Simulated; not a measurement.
**CdS (P6_3mc): K_Cd, q = +1**

How does the lattice of CdS (P6_3mc) respond to K_Cd at charge +1, and which states lie at the filling edge? The model is a cell of 72 host atoms with 1 Cd taken out and 1 K put in.

Program: an electronic-structure code. Level of theory: plane-wave PAW DFT, r2SCAN and PBEsol; relaxation and single points of a defect supercell at fixed charge in a uniform background. Results are calculated unless marked as measured.

Report form: the programs' logs are mostly left out.

**1. The structure**

The cell holds 72 atoms: 35 Cd, 36 S and 1 K. Cell: a = 12.492 Å, b = 12.492 Å, c = 13.535 Å, α = 90.0°, β = 90.0°, γ = 120.0°. It derives from CdS (space group P6_3mc). Nearest the centre at fractional (0.444, 0.556, 0.500): K38 at 0.00 Å, S11 at 2.54 Å, S43 at 2.54 Å, S35 at 2.54 Å, S40 at 2.55 Å, Cd9 at 4.15 Å, Cd13 at 4.15 Å, Cd41 at 4.15 Å. The cell carries charge +1.

Coordinates:

The host's dielectric constants go in as inputs: (6.29, 6.29, 6.38) for the electrons alone, (9.82, 9.82, 10.49) with the ions, computed on the host (DFPT, PBEsol, on the r2SCAN cell), and a cell off the functional's own equilibrium shifts the ionic part.

The cell's shortest repeat is 12.5 Å.

**2. Relaxing the atoms, r2SCAN**

Each atom starts 0.05 Å or so off its site in a random direction: a symmetric start keeps its symmetry, and would miss off-centre moves and Jahn–Teller distortions. Forces are taken at one point at (¼, ¼, ¼). The cell holds 1 electron fewer than the neutral one, with a uniform background that keeps it neutral on the whole.

A first try with fixed occupations did not converge (60 cycles in all, 4.6 s). This run has a Fermi–Dirac width of 0.01 eV.

File qp1.relax_smeared/input.yaml:

```yaml
crystal:
  lattice:
    - [4.16389211, -3.0e-08, 0.0]
    - [-2.08194603, 3.60603636, 0.0]
    - [0.0, 0.0, 6.76750658]
  atoms:
    - { symbol: Cd, position: [0.66666667, 0.33333333, 0.50010523] }
    - { symbol: Cd, position: [0.33333333, 0.66666667, 0.00010523] }
    - { symbol: S, position: [0.66666667, 0.33333333, 0.87689477] }
    - { symbol: S, position: [0.33333333, 0.66666667, 0.37689477] }
  supercell: [3, 3, 2]
  defects: [{ substitution: { at: 37, symbol: K } }]
total_charge: 1
basis:
  ecutwfc: 500
  xc_grid: 2
hamiltonian:
  xc: r2scan
  pseudopotentials: { kind: paw, paw: { folder: soft_1 } }
kpoints:
  mp_grid: { grid: [1, 1, 1], shift: [0.25, 0.25, 0.25] }
scf:
  occupations: { method: fermi_dirac, width: 0.01 }
  max_iter: 60
output:
  forces: true
  charged_corrections: { epsilon: [6.29, 6.29, 6.38], static_epsilon: [9.82, 9.82, 10.49] }
relax:
  f_tol: 0.02
  max_steps: 80
  random_displacement: { amplitude: 0.05, seed: 3813 }
checkpoint:
  write: "../qp1.relax_smeared.run"
  compress: false
  write_wavefunctions: true
  write_every: 100000
```

The run is started by

```
$ dft run input.yaml --threads 10 --pin off --max-ram 37683MiB --backend cuda --events-out ev --progress --plain --runs-dir out
```

Wall time 21 s (1 × NVIDIA H100 80GB HBM3 with 10 threads of AMD EPYC 7R13 (Zen 3), shared host); peak memory 3 GiB; 37 s of CPU time.

Step by step:

```
step  energy less that of the first step (eV)  largest force component (eV/Å)
   1                                   0.0000                          2.2663
   2                                  -1.5265                          0.7180
   3                                  -1.8650                          0.0968
   4                                  -1.8308                          0.1043
   5                                  -1.8939                          0.0367
   6                                  -1.9020                          0.0515
   7                                  -1.9066                          0.0609
   8                                  -1.9085                          0.0311
   9                                  -1.9085                          0.0215
  10                                  -1.9086                          0.0012
```

Relaxation step 4 was tried and not accepted.

The atoms that moved most (Å, from the sites as typed, ahead of the random displacement, the mean shift of all atoms taken out):

```
atom      dx      dy      dz  length
 S35   0.467  -0.278  -0.160   0.567
 S43  -0.044   0.404  -0.129   0.427
 S11  -0.368  -0.159  -0.132   0.422
 K38   0.092  -0.050  -0.371   0.385
Cd33   0.109  -0.064  -0.100   0.161
 S36   0.031  -0.014   0.117   0.121
Cd14  -0.037   0.066   0.084   0.113
Cd30  -0.001  -0.080   0.076   0.110
```

The largest force component ends at 0.0012 eV/Å, within the tolerance of 0.02 eV/Å. The energy fell by 1.91 eV, counted from the randomly displaced start.

Neighbours of K38 at the end:

```
atom  distance (Å)
 S35         2.910
 S11         2.921
 S43         2.923
 S40         2.989
 S36         3.731
Cd33         3.947
 Cd9         3.986
Cd41         3.987
```

**3. Levels and charges at this geometry**

The relaxed structure is kept and the sampling changed to a 2×2×2 shifted mesh. This run also reports how far each state near the gap is spread.

The sampling is now a 2×2×2 shifted mesh.

File qp1.point/input.yaml:

```yaml
crystal:
  checkpoint: "../qp1.relax_smeared.run"
  host: checkpoint
total_charge: 1
basis:
  ecutwfc: 500
  xc_grid: 2
hamiltonian:
  xc: r2scan
  pseudopotentials: { kind: paw, paw: { folder: soft_1 } }
kpoints:
  mp_grid: { grid: [2, 2, 2], shift: [0.5, 0.5, 0.5] }
scf:
  occupations: { method: fermi_dirac, width: 0.01 }
  max_iter: 60
output:
  forces: true
  eigenvalues: true
  charged_corrections:
    epsilon: [6.29, 6.29, 6.38]
    static_epsilon: [9.82, 9.82, 10.49]
    defect_position: [0.444444, 0.555556, 0.500053]
  eigenstates: { localisation: true }
  populations: true
  band_densities: [{ bands: [v1, v1] }, { bands: [c1, c1] }]
  write_density: true
  write_potential: true
  volumetric_format: npy
checkpoint:
  read: "../qp1.relax_smeared.run"
  write: "../qp1.point.run"
  compress: false
  write_wavefunctions: false
  write_every: 100000
```

It took 14 s on 1 × NVIDIA H100 80GB HBM3 with 10 threads; peak memory 4.4 GiB.

Under r2SCAN at a 2×2×2 shifted mesh the largest force component on this structure is 0.06 eV/Å.

From eigenstates.tsv, first k-point; energies on the run's zero. The participation number counts the atoms that a state is spread over, of 72; bands count from 0.

```
spin  band  energy (eV)  occupation  participation  largest share on  share
both   457        5.831        2.00           44.7               S43   0.05
both   458        5.851        2.00           38.6               S43   0.08
both   459        5.905        2.00           23.2               S11   0.15
both   460        5.974        2.00           41.3               S35   0.06
both   461        6.026        2.00           31.7               S40   0.10
both   462        6.138        0.62           12.3               S35   0.20
both   463        8.974        0.00           70.6              Cd65   0.02
both   464        9.535        0.00           58.6              Cd22   0.03
both   465        9.572        0.00           57.4              Cd34   0.04
both   466        9.809        0.00           68.4               Cd1   0.03
both   467       10.104        0.00           61.3              Cd49   0.03
```

Valence electrons by atom (Löwdin), nearest atoms first, with the excess over far atoms of the same element, which can also hold differences between inequivalent host sites (the log counts sites from 0):

```
atom  distance from the centre (Å)  electrons  excess
 K38                          0.38      8.335       -
 S40                          2.62      7.086  -0.001
 S11                          2.96      7.046  -0.041
 S43                          2.97      7.045  -0.042
 S35                          3.11      7.037  -0.050
 S36                          4.10      7.064  -0.024
Cd13                          4.16     18.696   0.001
Cd45                          4.17     18.695   0.001
```

Electrostatic potential energy in the ac plane at fractional y = 0.556, through the centre, with atoms of Cd and S and K within 0.45 Å of it. With pseudopotentials it is smooth inside the atoms' cores, unlike the true potential.

Ten even steps from '0' (-33 eV) to '9' (11 eV), each cell a mean:
```
86321358999986322479999974212479999
98755689999998766899999997656799999
99999999999999999999999999999999999
99999999999999999999999999999999999
99999999999999999999999999999999999
99877899988899877899888999777999888
98300169988996100379988985001589989
97101059999996010179999983010389999
99743589999998644799999997434799999
99887899999999999999999999878899999
97533479999999888899999986434589999
85311258999998411379999984201369999
86422368999996100058999985322479999
99866799999998522479999998767899999
99999999999999888899999999999999999
99999999999999999999999999999999999
99999999999999999999999999999999999
99988899988999866899988999888999888
98410279988996100279989996201589889
97101059999996100179999984010289999
98532589999998645799999997423699999
99888899999999888899999999888999999
98644579999997433579999997545689999
86311258999984201368999974212379999
```
Columns run along a (12.5 Å; values clipped at the 3rd and 97th percentile), rows up along c (13.5 Å). Atoms in or near the plane, at fractional coordinates: Cd at (0.11, 0.00), S at (0.11, 0.19), Cd at (0.11, 0.51), S at (0.11, 0.69), Cd at (0.44, 0.01), S at (0.45, 0.20), K at (0.45, 0.47), S at (0.45, 0.69), Cd at (0.78, 0.00), S at (0.78, 0.19), Cd at (0.78, 0.51), S at (0.78, 0.69).

Valence density in the ac plane at fractional y = 0.556, through the centre, with atoms of Cd and S and K within 0.45 Å of it. It is the smooth field of the valence electrons, not physical close to the nuclei.

Ten steps, logarithmic in the rise over the least value, from '0' (0 e/Å³) to '9' (21 e/Å³), each cell a mean:
```
13689731111113688521111125898521111
11244211111111232111111111343211111
00000000000000000000000000000000000
00000000000000000000000000000000000
00000000000000000000000000000000000
11222211111111222211111111222110111
12333331111113333321111123333321111
12332331000013323321000123323321000
01233321000012333210000012333210000
01122210000000111100000001222100000
02466520000000111100000012566410000
13799741000001455420000015899621000
12688631100003566531000014787521111
11123211110001355420000001232111111
00000000000000111100000000000000010
00000000000000000000000000000000000
00000000000000000000000000000000000
11122111011011222211000011222111111
12333321111113333321111113333321111
12322331000013333321000123323321000
02333321000001233210000012333310000
01122210000001122100000001222100000
01355410000002566410000012455210000
13799741000014899731000125898520000
```
Columns run along a (12.5 Å), rows up along c (13.5 Å). Atoms in or near the plane, at fractional coordinates: Cd at (0.11, 0.00), S at (0.11, 0.19), Cd at (0.11, 0.51), S at (0.11, 0.69), Cd at (0.44, 0.01), S at (0.45, 0.20), K at (0.45, 0.47), S at (0.45, 0.69), Cd at (0.78, 0.00), S at (0.78, 0.19), Cd at (0.78, 0.51), S at (0.78, 0.69).

**4. Levels and charges at this geometry, PBEsol**

PBEsol on the same structure is run to see how far the result rests on the functional, though not on the errors that semilocal functionals share; the sampling changes too, to one point at (¼, ¼, ¼), so differences hold both changes. This run also reports how far each state near the gap is spread.

The sampling is now one point at (¼, ¼, ¼).

File qp1.pbesol/input.yaml:

```yaml
crystal:
  checkpoint: "../qp1.relax_smeared.run"
  host: checkpoint
total_charge: 1
basis:
  ecutwfc: 420
  xc_grid: 2
hamiltonian:
  xc: pbesol
  pseudopotentials: { kind: paw, paw: { folder: soft_1 }, xc_functional: pbe }
kpoints:
  mp_grid: { grid: [1, 1, 1], shift: [0.25, 0.25, 0.25] }
scf:
  occupations: { method: fermi_dirac, width: 0.01 }
  max_iter: 60
output:
  forces: true
  eigenvalues: true
  charged_corrections:
    epsilon: [6.29, 6.29, 6.38]
    static_epsilon: [9.82, 9.82, 10.49]
    defect_position: [0.444444, 0.555556, 0.500053]
  eigenstates: { localisation: true }
  populations: true
  band_densities: [{ bands: [v1, v1] }, { bands: [c1, c1] }]
  write_density: true
  write_potential: true
  volumetric_format: npy
  elf: true
checkpoint:
  write: "../qp1.pbesol.run"
  compress: false
  write_wavefunctions: false
  write_every: 100000
```

The job ended after 5.5 s (1 × NVIDIA H100 80GB HBM3 with 10 threads; peak memory 1.8 GiB; 18 s of CPU time).

Under PBEsol at one point at (¼, ¼, ¼) the largest force component on this structure is 0.08 eV/Å.

Under PBEsol at one point at (¼, ¼, ¼), the highest filled state is spread over 36 of 72 atoms, and the lowest empty one, 0.06 eV above it, is spread over 20 of 72 atoms.

Smooth density of the highest filled band in the ac plane at fractional y = 0.556, through the centre, with atoms of Cd and S and K within 0.45 Å of it.

Ten steps, logarithmic in the rise over the least value, from '0' (0.000 Å⁻³) to '9' (0.067 Å⁻³), each cell a mean:
```
00144201110000254100000000353000000
00133100012110132000111100232000010
00000000122210000000122100000000111
00000000011000122100011000000000000
00111100000013555421000001121000000
12444310000146898752000023454200000
13455200000136898641000124554100000
00124421000013688742000001244310000
01345531000136899863100002465420000
01223210000124677642100002233210000
00023100000012333321000000133000000
00145200000000011000000000244100000
10243101122110133100000000243001001
21011111233210255300000000122111122
21000001233210012100011100000000122
00000000111100000000000000000000011
00122100000001333210000001121100000
13455310000024666420000013554310000
24676410000024675310000124665310000
01234421000001256541000012344320000
01467642000002467642000002566531000
01344320000001233320000002344310000
00023100000000144100000000132000000
00145201111000254200111000354000000
```
Columns run along a (12.5 Å), rows up along c (13.5 Å). Atoms in or near the plane, at fractional coordinates: Cd at (0.11, 0.00), S at (0.11, 0.19), Cd at (0.11, 0.51), S at (0.11, 0.69), Cd at (0.44, 0.01), S at (0.45, 0.20), K at (0.45, 0.47), S at (0.45, 0.69), Cd at (0.78, 0.00), S at (0.78, 0.19), Cd at (0.78, 0.51), S at (0.78, 0.69).

From the caveats of place-levels on the r2SCAN run of this state at a 2×2×2 shifted mesh, each cut to its opening words:

- charge +1: it parts from the run at its places by a charge that spreads by about 4 Å along one vector (1.9 Å or more is wide), by its potential at epsilon [6.29, 6.29, [...]
- charge +1: its displacements don't fall off away from the defect: farther atoms stand 0.04 Å off the host's places

**5. Outcome**

* charge: +1
* total moment: none, the run has no spin polarisation
* energy over the lowest state of this charge, uncorrected: 0.02 eV
* energy gained in the first finished relaxation of this state as set up: 1.91 eV, from the randomly displaced start
* largest displacement from the ideal sites (r2SCAN): 0.57 Å
* neighbours of K38 (r2SCAN): S 2.91, S 2.92, S 2.92, S 2.99, S 3.73, Cd 3.95, Cd 3.99, Cd 3.99 Å
* move of K38 off its site: 0.39 Å
* states at the filling edge (r2SCAN, 2×2×2 shifted mesh): filled in part
* highest filled state at the first k-point (PBEsol, one point at (¼, ¼, ¼)): spread over 36 of 72 atoms
* lowest empty state at the first k-point (PBEsol, one point at (¼, ¼, ¼)): 0.06 eV above it, spread over 20 of 72 atoms

What this shows: At charge +1 the cell relaxes by 1.91 eV from its start (a figure that depends in part on that start) in its first finished relaxation; after the last one (r2SCAN) atoms stand up to 0.57 Å from the ideal sites; at the first k-point (PBEsol, one point at (¼, ¼, ¼)) the highest filled state is spread over 36 of 72 atoms and the lowest empty one lies 0.06 eV above it. place-levels (r2SCAN) holds charge +1 at 2 μB (lowest) and 0 μB (0.01 eV over the lowest), and puts (+1/0) at 0.00 eV (with band filling) above the valence top, with a gap of 1.63 eV. Another run of this charge, with another spin or start, lies 0.02 eV lower under r2SCAN at a 2×2×2 shifted mesh, a margin that sampling or further relaxation can turn. The energy fell by 1.909 eV from the randomly displaced start; against the sites as typed, S35 ends farthest off, by 0.57 Å, once the mean shift is taken out. Under r2SCAN at a 2×2×2 shifted mesh, some levels at the filling edge are filled in part, under a smearing of 0.01 eV. Under PBEsol at one point at (¼, ¼, ¼), the place-levels run that reads this state adds a band-filling term of -0.23 eV, which it does where it finds carriers beyond a band edge of the host. Fixed occupations did not converge here, and a width of 0.01 eV did. Keep in mind (r2SCAN results): r2SCAN makes the gap too small and tends to spread out bound carriers; spin–orbit coupling, which can matter with heavy atoms, is left out.

[Logs are printed without paths, hosts, clocks, repeated set-up lines and the standing remarks that a program may print on its own settings, such as how far it seeks lower states.]

[Hosts, paths, dates, database ids (printed as entryN), source tags and the programs' standing remarks are cut or masked in the printed files.]

[A defect's name tells the site on which it was built; relaxed atoms can leave that site.]

[For some hosts the program warned that the k-mesh of the response run may be too coarse for force constants and the static dielectric constant; such warnings are not shown here.]
